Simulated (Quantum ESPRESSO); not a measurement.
# GdP: the choice of form of the Hubbard term

Aim: see how far moments and order energies of GdP move with the form of the Hubbard term, and what each rung costs.

Program: Quantum ESPRESSO 7.5. Level of theory: PBE with U = 7.5 eV on Gd f (atomic projectors); plane waves with SSSP 1.3 efficiency PBE potentials, no spin-orbit coupling (settings of the first rung). Results are calculated unless marked as measured.

### 1. The starting structure

Symmetry: Fm-3m, No. 225, cubic system. The conventional cell has a = 5.740 Å, b = 5.740 Å, c = 5.740 Å, α = 90.00°, β = 90.00°, γ = 90.00°. Gd has 6 P at 2.87 Å nearest. P has 6 Gd at 2.87 Å nearest. Farther neighbours are not listed.

The cell comes from Materials Project 2023-11-01, a database of computed structures, and need not be the stable phase.

### 2. Rung 1, start ferro +

Input file pw.in:

```
&CONTROL
  calculation = 'scf'
  prefix = 'pwscf'
  outdir = './tmp'
  pseudo_dir = './pseudo'
  disk_io = 'nowf'
/
&SYSTEM
  ibrav = 0
  celldm(1) = 8
  nat = 2
  ntyp = 2
  ecutwfc = 50
  ecutrho = 400
  nbnd = 22
  occupations = 'smearing'
  smearing = 'fd'
  degauss = 0.00734986
  nspin = 2
  starting_magnetization(1) = 0.3889
  starting_magnetization(2) = 0
/
&ELECTRONS
  conv_thr = 2d-06
  electron_maxstep = 150
  mixing_beta = 0.3
  mixing_ndim = 4
/
ATOMIC_SPECIES
Gd    157.2500 Gd.paw.z_18.atompaw.wentzcovitch.v1.2.upf
P      30.9738 P.pbe-n-rrkjus_psl.1.0.0.UPF
CELL_PARAMETERS alat
   0.0000000000000    0.6779244883776    0.6779244883776
   0.6779244883776    0.0000000000000    0.6779244883776
   0.6779244883776    0.6779244883776    0.0000000000000
ATOMIC_POSITIONS crystal
Gd      0.0000000000    0.0000000000    0.0000000000
P       0.5000000000    0.5000000000    0.5000000000
K_POINTS automatic
8 8 8 0 0 0
HUBBARD {atomic}
U Gd-4f 7.5000
```

On the command line:

```console
$ OMP_NUM_THREADS=1 mpirun -n 2 pw.x -nk 2 -in pw.in > pw.out
```

The log of the run:

```text
Program PWSCF v.7.5 starts

     file Gd.paw.z_18.atompaw.wentzcovitch.v1.2.upf: wavefunction(s)  6S 0P 5D 0D 4F 0F renormalized
     Message from routine setup:
     using ibrav=0 with symmetry is DISCOURAGED, use correct ibrav instead

     K-points division:     npool     =       2
     Subspace diagonalization in iterative solution of the eigenvalue problem:

     bravais-lattice index     =            0
     lattice parameter (alat)  =       8.0000  a.u.
     unit-cell volume          =     319.0391 (a.u.)^3
     number of atoms/cell      =            2
     number of atomic types    =            2
     number of electrons       =        23.00
     number of Kohn-Sham states=           22
     kinetic-energy cutoff     =      50.0000  Ry
     charge density cutoff     =     400.0000  Ry
     scf convergence threshold =      2.0E-06
     mixing beta               =       0.3000
     number of iterations used =            4  plain     mixing
     Exchange-correlation= PBE
                           (   1   4   3   4   0   0   0)
     Hubbard projectors: atomic
     Hubbard parameters of DFT+U (Dudarev formulation) in eV:
     U(Gd-4f) =  7.5000

     Internal variables: lda_plus_u =T, lda_plus_u_kind = 0

     Internal variables: orbital_resolved =F, hub_pot_fix =F, apply_U = F

     celldm(1)=   8.000000  celldm(2)=   0.000000  celldm(3)=   0.000000
     celldm(4)=   0.000000  celldm(5)=   0.000000  celldm(6)=   0.000000

     crystal axes: (cart. coord. in units of alat)
               a(1) = (   0.000000   0.677924   0.677924 )
               a(2) = (   0.677924   0.000000   0.677924 )
               a(3) = (   0.677924   0.677924   0.000000 )

     reciprocal axes: (cart. coord. in units 2 pi/alat)
               b(1) = ( -0.737545  0.737545  0.737545 )
               b(2) = (  0.737545 -0.737545  0.737545 )
               b(3) = (  0.737545  0.737545 -0.737545 )

     PseudoPot. # 1 for Gd read from file:
     Gd.paw.z_18.atompaw.wentzcovitch.v1.2.upf
     Pseudo is Projector augmented-wave + core cor, Zval = 18.0

     PseudoPot. # 2 for P  read from file:
     P.pbe-n-rrkjus_psl.1.0.0.UPF
     Pseudo is Ultrasoft + core correction, Zval =  5.0

     atomic species   valence    mass     pseudopotential
     Gd               18.00   157.25000     Gd( 1.00)
     P                 5.00    30.97380     P ( 1.00)

     Starting magnetic structure
     atomic species   magnetization
     Gd              0.389
     P               0.000

     48 Sym. Ops., with inversion, found

   Cartesian axes

     site n.     atom                  positions (alat units)
         1        Gd     tau(   1) = (   0.0000000   0.0000000   0.0000000  )
         2        P      tau(   2) = (   0.6779245   0.6779245   0.6779245  )

     number of k points=    29  Fermi-Dirac smearing, width (Ry)=  0.0073
                       cart. coord. in units 2pi/alat
        k(    1) = (   0.0000000   0.0000000   0.0000000), wk =   0.0019531
        k(    2) = (   0.0921932   0.0921932  -0.0921932), wk =   0.0156250
        k(    3) = (   0.1843863   0.1843863  -0.1843863), wk =   0.0156250
        k(    4) = (   0.2765795   0.2765795  -0.2765795), wk =   0.0156250
        k(    5) = (  -0.3687726  -0.3687726   0.3687726), wk =   0.0078125
        [... 24 further k-points ...]

     Dense  grid:    43215 G-vectors     FFT dimensions: (  50,  50,  50)

     Smooth grid:    15353 G-vectors     FFT dimensions: (  36,  36,  36)

     Generating pointlists ...
     new r_m :   0.2796 (alat units)  2.2372 (a.u.) for type    1
     new r_m :   0.2796 (alat units)  2.2372 (a.u.) for type    2

     Initial potential from superposition of free atoms

     starting charge      22.9947, renormalised to      23.0000

     STARTING HUBBARD OCCUPATIONS:

     =================== HUBBARD OCCUPATIONS ===================
     ------------------------ ATOM    1 ------------------------
     Tr[ns(  1)] (up, down, total) =   7.00000  0.00000  7.00000
     Atomic magnetic moment for atom   1 =   7.00000
     [... lines left out ...]
     Number of occupied Hubbard levels =    7.0000

     Atomic wfc used for Hubbard projectors are NOT orthogonalized

     Starting wfcs are   36 randomized atomic wfcs
     Checking if some PAW data can be deallocated...

     Self-consistent Calculation

     iteration #  1     ecut=    50.00 Ry     beta= 0.30
     Davidson diagonalization with overlap
     ethr =  1.00E-02,  avg # of iterations =  6.8

     =================== HUBBARD OCCUPATIONS ===================
     ------------------------ ATOM    1 ------------------------
     Tr[ns(  1)] (up, down, total) =   7.00735  0.02611  7.03346
     Atomic magnetic moment for atom   1 =   6.98123
     [... lines left out ...]
     Number of occupied Hubbard levels =    7.0335

     total energy              =    -698.11727142 Ry
     estimated scf accuracy    <       0.34833393 Ry

     total magnetization       =     7.04 Bohr mag/cell
     absolute magnetization    =     7.39 Bohr mag/cell

     iteration #  2     ecut=    50.00 Ry     beta= 0.30
     Davidson diagonalization with overlap
     ethr =  1.51E-03,  avg # of iterations =  1.8

     total energy              =    -698.23114608 Ry
     estimated scf accuracy    <       0.13131301 Ry

     total magnetization       =     7.06 Bohr mag/cell
     absolute magnetization    =     7.42 Bohr mag/cell

     [... further iterations left out ...]

     iteration #  6     ecut=    50.00 Ry     beta= 0.30
     Davidson diagonalization with overlap
     ethr =  6.68E-08,  avg # of iterations =  2.9

     total energy              =    -698.26894742 Ry
     estimated scf accuracy    <       0.00000390 Ry

     total magnetization       =     7.00 Bohr mag/cell
     absolute magnetization    =     7.25 Bohr mag/cell

     iteration #  7     ecut=    50.00 Ry     beta= 0.30
     Davidson diagonalization with overlap
     ethr =  1.69E-08,  avg # of iterations =  3.5

     Magnetic moment per site  (integrated on atomic sphere of radius R)
     atom   1 (R=0.280)  charge= 15.2703  magn=  7.0168
     atom   2 (R=0.280)  charge=  4.1487  magn= -0.1060

     End of self-consistent calculation

     =================== HUBBARD OCCUPATIONS ===================
     ------------------------ ATOM    1 ------------------------
     Tr[ns(  1)] (up, down, total) =   7.00994  0.02530  7.03523
     Atomic magnetic moment for atom   1 =   6.98464
     [... lines left out ...]
     Number of occupied Hubbard levels =    7.0352

     [... lines left out ...]
     the Fermi energy is    10.9981 ev

!    total energy              =    -698.26895811 Ry
     estimated scf accuracy    <       0.00000111 Ry
     smearing contrib. (-TS)   =      -0.00058398 Ry
     internal energy E=F+TS    =    -698.26837413 Ry

     The total energy is F=E-TS. E is the sum of the following terms:
     one-electron contribution =    -106.93284658 Ry
     hartree contribution      =      67.88239144 Ry
     xc contribution           =     -28.03701962 Ry
     ewald contribution        =    -165.60369314 Ry
     Hubbard energy            =       0.00419464 Ry
     one-center paw contrib.   =    -465.58140087 Ry

     total magnetization       =     7.00 Bohr mag/cell
     absolute magnetization    =     7.23 Bohr mag/cell

     convergence has been achieved in   7 iterations

=------------------------------------------------------------------------------=
   JOB DONE.
=------------------------------------------------------------------------------=
```

It took 17 s on 2 MPI ranks of AMD EPYC 9B45 (Zen 5), shared host; peak memory 0.59 GiB.

Spin moment in the atom's sphere by atom:

| atom | spin moment in the atom's sphere (μB) |
| --- | --- |
| Gd1 | 7.02 |
| P2 | -0.11 |

This step gave:

| Property | Result |
| --- | --- |
| magnetization | 7.004 μB |
| final state | ferromagnetic |

### 3. Rung 1, start antiferro q=(0,0,1/2) +-

The wavevector q is in fractions of the reciprocal vectors of the crystal's primitive cell, as the cells of these inputs are built from it; moments change sign between cells as cos(2π q·R).

Input file pw.in:

```
&CONTROL
  calculation = 'scf'
  prefix = 'pwscf'
  outdir = './tmp'
  pseudo_dir = './pseudo'
  disk_io = 'nowf'
/
&SYSTEM
  ibrav = 0
  celldm(1) = 8
  nat = 4
  ntyp = 3
  ecutwfc = 50
  ecutrho = 400
  nbnd = 32
  occupations = 'smearing'
  smearing = 'fd'
  degauss = 0.00734986
  nspin = 2
  starting_magnetization(1) = 0.3889
  starting_magnetization(2) = -0.3889
  starting_magnetization(3) = 0
/
&ELECTRONS
  conv_thr = 4d-06
  electron_maxstep = 150
  mixing_beta = 0.3
  mixing_ndim = 4
/
ATOMIC_SPECIES
Gd1   157.2500 Gd.paw.z_18.atompaw.wentzcovitch.v1.2.upf
Gd2   157.2500 Gd.paw.z_18.atompaw.wentzcovitch.v1.2.upf
P      30.9738 P.pbe-n-rrkjus_psl.1.0.0.UPF
CELL_PARAMETERS alat
   0.0000000000000    0.6779244883776    0.6779244883776
   0.6779244883776    0.0000000000000    0.6779244883776
   1.3558489767552    1.3558489767552    0.0000000000000
ATOMIC_POSITIONS crystal
Gd1     0.0000000000    0.0000000000    0.0000000000
Gd2     0.0000000000    0.0000000000    0.5000000000
P       0.5000000000    0.5000000000    0.2500000000
P       0.5000000000    0.5000000000    0.7500000000
K_POINTS automatic
8 8 4 0 0 0
HUBBARD {atomic}
U Gd1-4f 7.5000
U Gd2-4f 7.5000
```

The log of the run:

```text
     [... lines left out ...]
Program PWSCF v.7.5 starts
     [... lines left out ...]
     number of atoms/cell      =            4
     [... lines left out ...]
     number of electrons       =        46.00
     number of Kohn-Sham states=           32
     kinetic-energy cutoff     =      50.0000  Ry
     charge density cutoff     =     400.0000  Ry
     scf convergence threshold =      4.0E-06
     [... lines left out ...]
     12 Sym. Ops., with inversion, found
     [... lines left out ...]
     number of k points=    35  Fermi-Dirac smearing, width (Ry)=  0.0073
     [... lines left out ...]
     iteration #  8     ecut=    50.00 Ry     beta= 0.30
     [... lines left out ...]
     Magnetic moment per site  (integrated on atomic sphere of radius R)
     atom   1 (R=0.280)  charge= 15.2707  magn=  7.0395
     atom   2 (R=0.280)  charge= 15.2704  magn= -7.0395
     atom   3 (R=0.280)  charge=  4.1487  magn=  0.0000
     atom   4 (R=0.280)  charge=  4.1487  magn=  0.0000
     [... lines left out ...]
     Tr[ns(  1)] (up, down, total) =   7.01003  0.02374  7.03377
     [... lines left out ...]
     Tr[ns(  2)] (up, down, total) =   0.02373  7.01003  7.03376
     [... lines left out ...]
     the Fermi energy is    10.9897 ev
!    total energy              =   -1396.53877550 Ry
     estimated scf accuracy    <       0.00000303 Ry
     smearing contrib. (-TS)   =      -0.00106740 Ry
     [... lines left out ...]
     total magnetization       =    -0.00 Bohr mag/cell
     absolute magnetization    =    14.45 Bohr mag/cell
     convergence has been achieved in   8 iterations
```

Elapsed: 68 s, on 2 MPI ranks; peak memory 1 GiB; 2.3 min of CPU time.

Spin moment in the atom's sphere by atom:

| atom | spin moment in the atom's sphere (μB) |
| --- | --- |
| Gd1 | 7.04 |
| Gd2 | -7.04 |
| P3 | 0.00 |
| P4 | 0.00 |

Numbers from this step:

- magnetization: 0 μB
- final state: antiferromagnetic

### 4. Rung 2, start ferro +

Input file pw.in:

```
&CONTROL
  calculation = 'scf'
  prefix = 'pwscf'
  outdir = './tmp'
  pseudo_dir = './pseudo'
  disk_io = 'nowf'
/
&SYSTEM
  ibrav = 0
  celldm(1) = 8
  nat = 2
  ntyp = 2
  ecutwfc = 50
  ecutrho = 400
  nbnd = 22
  occupations = 'smearing'
  smearing = 'fd'
  degauss = 0.00734986
  nspin = 2
  starting_magnetization(1) = 0.3889
  starting_magnetization(2) = 0
/
&ELECTRONS
  conv_thr = 2d-06
  electron_maxstep = 150
  mixing_beta = 0.3
  mixing_ndim = 4
/
ATOMIC_SPECIES
Gd    157.2500 Gd.paw.z_18.atompaw.wentzcovitch.v1.2.upf
P      30.9738 P.pbe-n-rrkjus_psl.1.0.0.UPF
CELL_PARAMETERS alat
   0.0000000000000    0.6779244883776    0.6779244883776
   0.6779244883776    0.0000000000000    0.6779244883776
   0.6779244883776    0.6779244883776    0.0000000000000
ATOMIC_POSITIONS crystal
Gd      0.0000000000    0.0000000000    0.0000000000
P       0.5000000000    0.5000000000    0.5000000000
K_POINTS automatic
8 8 8 0 0 0
HUBBARD {norm-atomic}
U Gd-4f 7.5000
```

The log of the run:

```text
     [... lines left out ...]
Program PWSCF v.7.5 starts
     [... lines left out ...]
     number of atoms/cell      =            2
     [... lines left out ...]
     number of electrons       =        23.00
     number of Kohn-Sham states=           22
     kinetic-energy cutoff     =      50.0000  Ry
     charge density cutoff     =     400.0000  Ry
     scf convergence threshold =      2.0E-06
     [... lines left out ...]
     48 Sym. Ops., with inversion, found
     [... lines left out ...]
     number of k points=    29  Fermi-Dirac smearing, width (Ry)=  0.0073
     [... lines left out ...]
     iteration #  7     ecut=    50.00 Ry     beta= 0.30
     [... lines left out ...]
     Magnetic moment per site  (integrated on atomic sphere of radius R)
     atom   1 (R=0.280)  charge= 15.2703  magn=  7.0167
     atom   2 (R=0.280)  charge=  4.1487  magn= -0.1060
     [... lines left out ...]
     Tr[ns(  1)] (up, down, total) =   6.99756  0.02530  7.02287
     [... lines left out ...]
     the Fermi energy is    10.9980 ev
!    total energy              =    -698.26555723 Ry
     estimated scf accuracy    <       0.00000113 Ry
     smearing contrib. (-TS)   =      -0.00058392 Ry
     [... lines left out ...]
     total magnetization       =     7.00 Bohr mag/cell
     absolute magnetization    =     7.23 Bohr mag/cell
     convergence has been achieved in   7 iterations
```

Wall time 17 s (2 MPI ranks); peak memory 0.58 GiB.

Numbers from this step:

- magnetization: 7.004 μB
- final state: ferromagnetic
- largest moment: 7.017 μB

### 5. Rung 2, start antiferro q=(0,0,1/2) +-

Input file pw.in:

```
&CONTROL
  calculation = 'scf'
  prefix = 'pwscf'
  outdir = './tmp'
  pseudo_dir = './pseudo'
  disk_io = 'nowf'
/
&SYSTEM
  ibrav = 0
  celldm(1) = 8
  nat = 4
  ntyp = 3
  ecutwfc = 50
  ecutrho = 400
  nbnd = 32
  occupations = 'smearing'
  smearing = 'fd'
  degauss = 0.00734986
  nspin = 2
  starting_magnetization(1) = 0.3889
  starting_magnetization(2) = -0.3889
  starting_magnetization(3) = 0
/
&ELECTRONS
  conv_thr = 4d-06
  electron_maxstep = 150
  mixing_beta = 0.3
  mixing_ndim = 4
/
ATOMIC_SPECIES
Gd1   157.2500 Gd.paw.z_18.atompaw.wentzcovitch.v1.2.upf
Gd2   157.2500 Gd.paw.z_18.atompaw.wentzcovitch.v1.2.upf
P      30.9738 P.pbe-n-rrkjus_psl.1.0.0.UPF
CELL_PARAMETERS alat
   0.0000000000000    0.6779244883776    0.6779244883776
   0.6779244883776    0.0000000000000    0.6779244883776
   1.3558489767552    1.3558489767552    0.0000000000000
ATOMIC_POSITIONS crystal
Gd1     0.0000000000    0.0000000000    0.0000000000
Gd2     0.0000000000    0.0000000000    0.5000000000
P       0.5000000000    0.5000000000    0.2500000000
P       0.5000000000    0.5000000000    0.7500000000
K_POINTS automatic
8 8 4 0 0 0
HUBBARD {norm-atomic}
U Gd1-4f 7.5000
U Gd2-4f 7.5000
```

The log of the run:

```text
     [... lines left out ...]
Program PWSCF v.7.5 starts
     [... lines left out ...]
     number of atoms/cell      =            4
     [... lines left out ...]
     number of electrons       =        46.00
     number of Kohn-Sham states=           32
     kinetic-energy cutoff     =      50.0000  Ry
     charge density cutoff     =     400.0000  Ry
     scf convergence threshold =      4.0E-06
     [... lines left out ...]
     12 Sym. Ops., with inversion, found
     [... lines left out ...]
     number of k points=    35  Fermi-Dirac smearing, width (Ry)=  0.0073
     [... lines left out ...]
     iteration #  8     ecut=    50.00 Ry     beta= 0.30
     [... lines left out ...]
     Magnetic moment per site  (integrated on atomic sphere of radius R)
     atom   1 (R=0.280)  charge= 15.2707  magn=  7.0394
     atom   2 (R=0.280)  charge= 15.2704  magn= -7.0394
     atom   3 (R=0.280)  charge=  4.1487  magn=  0.0000
     atom   4 (R=0.280)  charge=  4.1487  magn=  0.0000
     [... lines left out ...]
     Tr[ns(  1)] (up, down, total) =   6.99765  0.02375  7.02140
     [... lines left out ...]
     Tr[ns(  2)] (up, down, total) =   0.02374  6.99765  7.02139
     [... lines left out ...]
     the Fermi energy is    10.9897 ev
!    total energy              =   -1396.53197221 Ry
     estimated scf accuracy    <       0.00000293 Ry
     smearing contrib. (-TS)   =      -0.00106744 Ry
     [... lines left out ...]
     total magnetization       =     0.00 Bohr mag/cell
     absolute magnetization    =    14.45 Bohr mag/cell
     convergence has been achieved in   8 iterations
```

It took 68 s on 2 MPI ranks; peak memory 1.2 GiB; 2.2 min of CPU time.

This step gave:

```yaml
magnetization: 0 μB
final_state: antiferromagnetic
largest_moment: 7.039 μB
```

### 6. Rung 3, start ferro +

Input file pw.in:

```
&CONTROL
  calculation = 'scf'
  prefix = 'pwscf'
  outdir = './tmp'
  pseudo_dir = './pseudo'
  disk_io = 'nowf'
/
&SYSTEM
  ibrav = 0
  celldm(1) = 8
  nat = 2
  ntyp = 2
  ecutwfc = 50
  ecutrho = 400
  nbnd = 22
  occupations = 'smearing'
  smearing = 'fd'
  degauss = 0.00734986
  nspin = 2
  starting_magnetization(1) = 0.3889
  starting_magnetization(2) = 0
/
&ELECTRONS
  conv_thr = 2d-06
  electron_maxstep = 150
  mixing_beta = 0.3
  mixing_ndim = 4
/
ATOMIC_SPECIES
Gd    157.2500 Gd.paw.z_18.atompaw.wentzcovitch.v1.2.upf
P      30.9738 P.pbe-n-rrkjus_psl.1.0.0.UPF
CELL_PARAMETERS alat
   0.0000000000000    0.6779244883776    0.6779244883776
   0.6779244883776    0.0000000000000    0.6779244883776
   0.6779244883776    0.6779244883776    0.0000000000000
ATOMIC_POSITIONS crystal
Gd      0.0000000000    0.0000000000    0.0000000000
P       0.5000000000    0.5000000000    0.5000000000
K_POINTS automatic
8 8 8 0 0 0
HUBBARD {ortho-atomic}
U Gd-4f 7.5000
```

The log of the run:

```text
     [... lines left out ...]
Program PWSCF v.7.5 starts
     [... lines left out ...]
     number of atoms/cell      =            2
     [... lines left out ...]
     number of electrons       =        23.00
     number of Kohn-Sham states=           22
     kinetic-energy cutoff     =      50.0000  Ry
     charge density cutoff     =     400.0000  Ry
     scf convergence threshold =      2.0E-06
     [... lines left out ...]
     48 Sym. Ops., with inversion, found
     [... lines left out ...]
     number of k points=    29  Fermi-Dirac smearing, width (Ry)=  0.0073
     [... lines left out ...]
     iteration #  7     ecut=    50.00 Ry     beta= 0.30
     [... lines left out ...]
     Magnetic moment per site  (integrated on atomic sphere of radius R)
     atom   1 (R=0.280)  charge= 15.2666  magn=  7.0108
     atom   2 (R=0.280)  charge=  4.1466  magn= -0.1039
     [... lines left out ...]
     Tr[ns(  1)] (up, down, total) =   6.95550  0.02706  6.98256
     [... lines left out ...]
     the Fermi energy is    11.0040 ev
!    total energy              =    -698.25169482 Ry
     estimated scf accuracy    <       0.00000110 Ry
     smearing contrib. (-TS)   =      -0.00060097 Ry
     [... lines left out ...]
     total magnetization       =     7.01 Bohr mag/cell
     absolute magnetization    =     7.23 Bohr mag/cell
     convergence has been achieved in   7 iterations
```

The job ended after 17 s (2 MPI ranks; peak memory 0.59 GiB; 33 s of CPU time).

Read from the output:

```yaml
magnetization: 7.007 μB
final_state: ferromagnetic
largest_moment: 7.011 μB
```

[end of part 1 of 2]

[Logs and program files are shortened in this print: banners, set-up blocks, solver, clock and traceback lines can be left out without a mark of their own.]

[Logs are printed without paths, hosts, clocks, repeated set-up lines and the standing remarks that a program may print on its own settings, such as how far it seeks lower states.]

[Hosts, paths, dates, database ids (printed as entryN), source tags and the programs' standing remarks are cut or masked in the printed files.]

[Where a cell is said to come from a database of computed structures, the database is the Materials Project.]
